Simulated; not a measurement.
# Al_i (6-fold void) in AlN (P6_3mc), charge 0, part 2 of 2

How does the lattice of AlN (P6_3mc) respond to Al_i (6-fold void) at charge 0, and which states lie at the filling edge? The model is a cell of 72 host atoms with 1 Al put in.

Plane-wave PAW DFT, r2SCAN; relaxation and single points of a defect supercell.

So far: Starting point; Relaxing the atoms, r2SCAN.

## 3. Single point

Level of this step: plane-wave PAW DFT, r2SCAN; single point of a neutral defect supercell on the structure relaxed with r2SCAN.

Defect states can disperse in a cell of this size, so the energy is taken again at a 2×2×2 shifted mesh, on the relaxed structure. This run also reports how far each state near the gap is spread, and the spin density at the nuclei.

The sampling is now a 2×2×2 shifted mesh.

The input, q0_M1.point/input.yaml:

```yaml
crystal:
  checkpoint: "../q0_M1.relax.run"
  host: checkpoint
basis:
  ecutwfc: 500
  xc_grid: 2
hamiltonian:
  xc: r2scan
kpoints:
  mp_grid: { grid: [2, 2, 2], shift: [0.5, 0.5, 0.5] }
magnetization:
  spin_polarized: true
  initial_magnetization: 1
  spin_locking: { lock_magnetization: hard }
scf:
  occupations: { method: fermi_dirac, width: 0.01 }
  max_iter: 60
output:
  forces: true
  eigenvalues: true
  charged_corrections:
    epsilon: [4.48, 4.48, 4.71]
    static_epsilon: [8.13, 8.13, 9.66]
    defect_position: [0.768304, 0.717485, 0.095]
  eigenstates: { localisation: true }
  populations: true
  efg: {}
checkpoint:
  read: "../q0_M1.relax.run"
  write: "../q0_M1.point.run"
  compress: false
  write_wavefunctions: false
  write_every: 100000
```

On the command line:

```console
$ dft run input.yaml --threads 4 --pin off --max-ram 7536MiB --backend cpu --events-out ev --progress --plain --runs-dir out
```

Numbers of over 12 decimals in the logs are rounded to 6 here.

Log:

```text
[...]
crystal.checkpoint: the structure is that of <dir>, a `relax` run, at its step 15: its result, under r2scan at a charge of 0 e; 73 atoms read, 0 with a starting moment; crystal.structure_sha256 for this input is
[...]
Crystal: 73 atoms, lattice volume = 749.039 Å³
Basis set: ecut = 500 eV, 18913 PW (Γ), exchange–correlation on 144×144×150 points (8 copies of the dense FFT grid, shifted against one another)
Bands: 219, of which v1, the nominal top of the filled ones, is band 146 counted from 1 (145 counted from 0)
Symmetry: 1 space group operations
[...]
k-points: 4 of 8 (time reversal used)
[...]
Stability of the state it starts from, as read at its close in the collinear treatment: not read, because the mixer in use, unlike msr1, does not test its closes by its own steps (another_mixer); its run was given moments
Starting moments: Σ|m| = 1 μB on 73 of 73 sites; this step starts from the density that it was given
[...]
SCF iter  10: F=-33955.551797 eV  HF=-33955.551797 eV  |F-HF|=1.80e-9  |Δ(HF+E_count)|=   1.02e-8  Δρ=5.70e-7 (↑5.64e-7 ↓5.70e-7)  dr2=7.68e-9  dr2_τ=5.56e-11  dr2_m=2.09e-10  M=1.000 μB ∫|m|=1.184 μB  ethr=8.54e-12  ⟨swp⟩=4.0  Hψ=3852  notcnv=0
SCF 1 converged in 10 iterations: F = -33955.551797 eV  dr2 = 7.68e-9
[...]
this state was not tested for a lower state beside it, because the mixer in use, unlike msr1, does not test its closes by its own steps (another_mixer; see scf.mixing.algorithm and scf.lower_state_search)
SCF converged after 10 iterations
Magnetization: 1.0000 μB (146.0000 up, 145.0000 down)
Absolute magnetization: 1.1945 μB (∫|ρ↑−ρ↓|, with the PAW one-centre terms)
[...]
Per-site moments (μB) at R_I (Å): [(0.00011099, 0.775376), (0.000233099, 0.764604), (0.000540295, 0.778006), [... 70 left out ...]
Free energy (F): -33955.551797 eV
[...]
Internal energy: -33955.551797 eV  (E = F + TS)
E sigma→0 (E₀):  -33955.551797 eV
Fermi energy:    11.767410 (↑ 11.854279, ↓ 11.180396) eV
[...]
--- Forces (eV/Å), atoms counted from 1 ---
  atom   1  Al     0.04662212    -0.02974086    -0.01271553
  atom   2  Al    -0.02036745     0.01278712    -0.01046594
  [... 30 atoms left out ...]
  atom  33  Al     0.05145695    -0.00388702    -0.02847538
  [... 2 atoms left out ...]
  atom  36  N     -0.02880614     0.07829178    -0.01808225
  [... 1 atom left out ...]
  atom  38  Al    -0.01704168    -0.00425589    -0.03201019
  [... 21 atoms left out ...]
  atom  60  N     -0.03709772     0.03302948     0.04124558
  [... 1 atom left out ...]
  atom  62  Al    -0.05734884     0.00709399    -0.00188889
  [... 2 atoms left out ...]
  atom  65  Al     0.02119464    -0.03972312    -0.01091210
  [... 2 atoms left out ...]
  atom  68  N      0.01178262     0.00105133     0.11140756
  [... 1 atom left out ...]
  atom  70  Al    -0.07430102     0.02533390    -0.02679292
  atom  71  N      0.02050670     0.02952147     0.04152928
  [... 1 atom left out ...]
  atom  73  Al    -0.04912896    -0.03662769     0.00020577
  max |Σ_I F_I| component: 6.53e-2 eV/Å
--- PAW observables at the nuclei: V_zz in 10²¹ V/m², potentials from the cell's mean, atoms counted from 1 ---
  [... 64 lines on atoms farther from the defect left out ...]
  atom  33  Al V_zz =    +1.976480   η = 0.8930   by run symmetry: allowed
            electrostatic potential = -1230.610924 V   contact ρ = 10063.842829 e/Å³   contact ρ_s (e/Å³): all electrons -0.015986, valence -0.014682
  [... 4 lines on atoms farther from the defect left out ...]
  atom  36  N  V_zz =    +1.106059   η = 0.8300   by run symmetry: allowed
[...]
atom  38  Al V_zz =    +3.705043   η = 0.0274   by run symmetry: allowed
[...]
atom  60  N  V_zz =    +1.050838   η = 0.8053   by run symmetry: allowed
[...]
atom  62  Al V_zz =    +3.749637   η = 0.0407   by run symmetry: allowed
[...]
atom  65  Al V_zz =    -3.506073   η = 0.7982   by run symmetry: allowed
[...]
atom  68  N  V_zz =    -3.993495   η = 0.2976   by run symmetry: allowed
[...]
atom  70  Al V_zz =    -1.837327   η = 0.6849   by run symmetry: allowed
[...]
atom  71  N  V_zz =    -2.030930   η = 0.5531   by run symmetry: allowed
[...]
atom  73  Al V_zz =    -6.794048   η = 0.8342   by run symmetry: allowed
[...]
--- Band table (eV; the first three rows and the last of 8) ---
[...]
[... further k-points left out ...]
--- Löwdin populations: 73 sites ---
  site symbol       q [e]    m [muB]
     0     Al      1.8471     0.0004
     1     Al      1.8444     0.0017
  [... 30 atoms left out ...]
    32     Al      1.8445     0.0002
  [... 2 atoms left out ...]
    35      N      6.0195     0.0301
  [... 1 atom left out ...]
    37     Al      1.9064     0.0594
  [... 21 atoms left out ...]
    59      N      6.0170     0.0270
  [... 1 atom left out ...]
    61     Al      1.9046     0.0577
  [... 2 atoms left out ...]
    64     Al      1.8544     0.0118
  [... 2 atoms left out ...]
    67      N      6.0800     0.0641
  [... 1 atom left out ...]
    69     Al      2.1837     0.1669
    70      N      6.0855     0.0113
  [... 1 atom left out ...]
    72     Al      2.5148     0.1925
  spilling = 0.009410 (of n_electrons = 291.000000)
```

It took 3.3 min on 4 threads of Arm Neoverse V1, shared host; peak memory 4.5 GiB.

Under r2SCAN at a 2×2×2 shifted mesh the largest force component on this structure is 0.11 eV/Å, so it isn't at rest in these settings.

From eigenstates.tsv, first k-point; energies on the run's zero. The participation number counts the atoms that a state is spread over, of 73; bands count from 0.

```csv
spin,band,energy (eV),occupation,participation,largest share on,share
down,139,6.754,1.00,36.8,N64,0.06
down,140,6.800,1.00,29.5,N72,0.11
down,141,6.849,1.00,33.5,N47,0.08
down,142,6.892,1.00,20.9,N72,0.12
down,143,7.018,1.00,28.0,N51,0.07
down,144,10.101,1.00,7.4,Al73,0.27
down,145,12.274,0.00,21.9,Al73,0.13
down,146,12.590,0.00,28.6,Al73,0.11
down,147,12.868,0.00,40.0,Al65,0.05
down,148,13.119,0.00,56.0,Al65,0.04
down,149,13.237,0.00,55.9,Al41,0.05
up,140,6.784,1.00,26.5,N72,0.12
up,141,6.833,1.00,32.5,N47,0.08
up,142,6.872,1.00,21.0,N71,0.13
up,143,7.004,1.00,28.0,N72,0.09
up,144,9.753,1.00,8.7,Al73,0.24
up,145,11.250,1.00,13.4,Al73,0.17
up,146,12.501,0.00,28.4,Al73,0.11
up,147,12.756,0.00,36.7,Al65,0.06
up,148,13.092,0.00,55.3,Al65,0.05
up,149,13.163,0.00,52.6,Al41,0.06
up,150,13.286,0.00,53.1,Al65,0.06
```

Under r2SCAN at the first k-point of a 2×2×2 shifted mesh, the highest filled state is spin up, spread over 13 of 73 atoms, and the lowest empty one, 1.02 eV above it, is spin down, spread over 22 of 73 atoms.

Löwdin populations of the atoms near the centre, and their excess over far atoms of the same element, which can also hold differences between inequivalent host sites (the log counts sites from 0):

```csv
atom,distance from the centre (Å),electrons,excess
Al73,0.80,2.515,0.672
N60,1.76,6.017,-0.070
Al62,1.87,1.905,0.062
Al70,2.11,2.184,0.341
N71,2.12,6.085,-0.002
Al65,2.22,1.854,0.012
N68,2.29,6.080,-0.007
N36,2.72,6.020,-0.068
```

The largest moments in the atoms' spheres: N39 0.05, N68 0.04, N55 0.04, N36 0.02, N60 0.02, Al73 0.02 μB.

Isotropic hyperfine couplings from the contact spin densities (Fermi contact term with core polarisation, no dipolar part), the largest:

```csv
atom,isotope,distance from the centre (Å),contact spin density (e/Å³),A (MHz)
Al70,27Al,2.11,0.948,163.8
Al38,27Al,2.76,0.192,33.2
N39,14N,2.91,0.693,33.2
Al62,27Al,1.87,0.180,31.2
N68,14N,2.29,0.598,28.6
N55,14N,3.72,0.579,27.7
N36,14N,2.72,0.506,24.2
Al9,27Al,4.67,0.136,23.5
N60,14N,1.76,0.444,21.3
Al57,27Al,3.61,0.117,20.3
```

From the caveats of place-levels on the r2SCAN run of this state at a 2×2×2 shifted mesh, each cut to its opening words:

- charge 0 (1 μB): the far atoms show a dipole or second moment of the defect's charge, for which the correction takes or leaves out 0.176 eV: further moments aren't read, and [...]
- charge 0 (1 μB): flagged: stability check not made

## 4. What came out

```json
{
  "charge": "0",
  "total moment": "1.00 μB, locked in the input",
  "energy gained in the first finished relaxation of this state as set up": "11.86 eV, from the start as set up",
  "largest displacement from the places given at the start": "0.87 Å",
  "neighbours of Al73": "N 1.85, N 2.04, N 2.05, Al 2.29, Al 2.36, Al 2.37 Å",
  "highest filled state at the first k-point": "spin up, spread over 13 of 73 atoms",
  "lowest empty state at the first k-point": "1.02 eV above it, spin down, spread over 22 of 73 atoms",
  "largest contact hyperfine coupling": "164 MHz (27Al, Al70)"
}
```

At charge 0 the cell relaxes by 11.86 eV from its start (a figure that depends in part on that start) in its first finished relaxation; after the last one (r2SCAN) atoms stand up to 0.87 Å from the places given at the start; at the first k-point the highest filled state is spread over 13 of 73 atoms and the lowest empty one lies 1.02 eV above it. place-levels (r2SCAN) holds charge 0 at 1 μB, and puts (+1/0) at 4.45 eV above the valence top, with a gap of 4.88 eV. The energy fell by 11.855 eV from the randomly displaced start; against the sites as typed, N68 ends farthest off, by 0.87 Å, once the mean shift is taken out. Al73 ends 0.80 Å from where it was put, so the defect's name tells the start alone. Limits: r2SCAN makes the gap too small and tends to spread out bound carriers; force components of up to 0.11 eV/Å remain in a run at the final settings.

[Logs are printed without paths, hosts, clocks, repeated set-up lines and the standing remarks that a program may print on its own settings, such as how far it seeks lower states.]

[Hosts, paths, dates, database ids (printed as entryN), source tags and the programs' standing remarks are cut or masked in the printed files.]

[A defect's name tells the site on which it was built; relaxed atoms can leave that site.]

[For some hosts the program warned that the k-mesh of the response run may be too coarse for force constants and the static dielectric constant; such warnings are not shown here.]
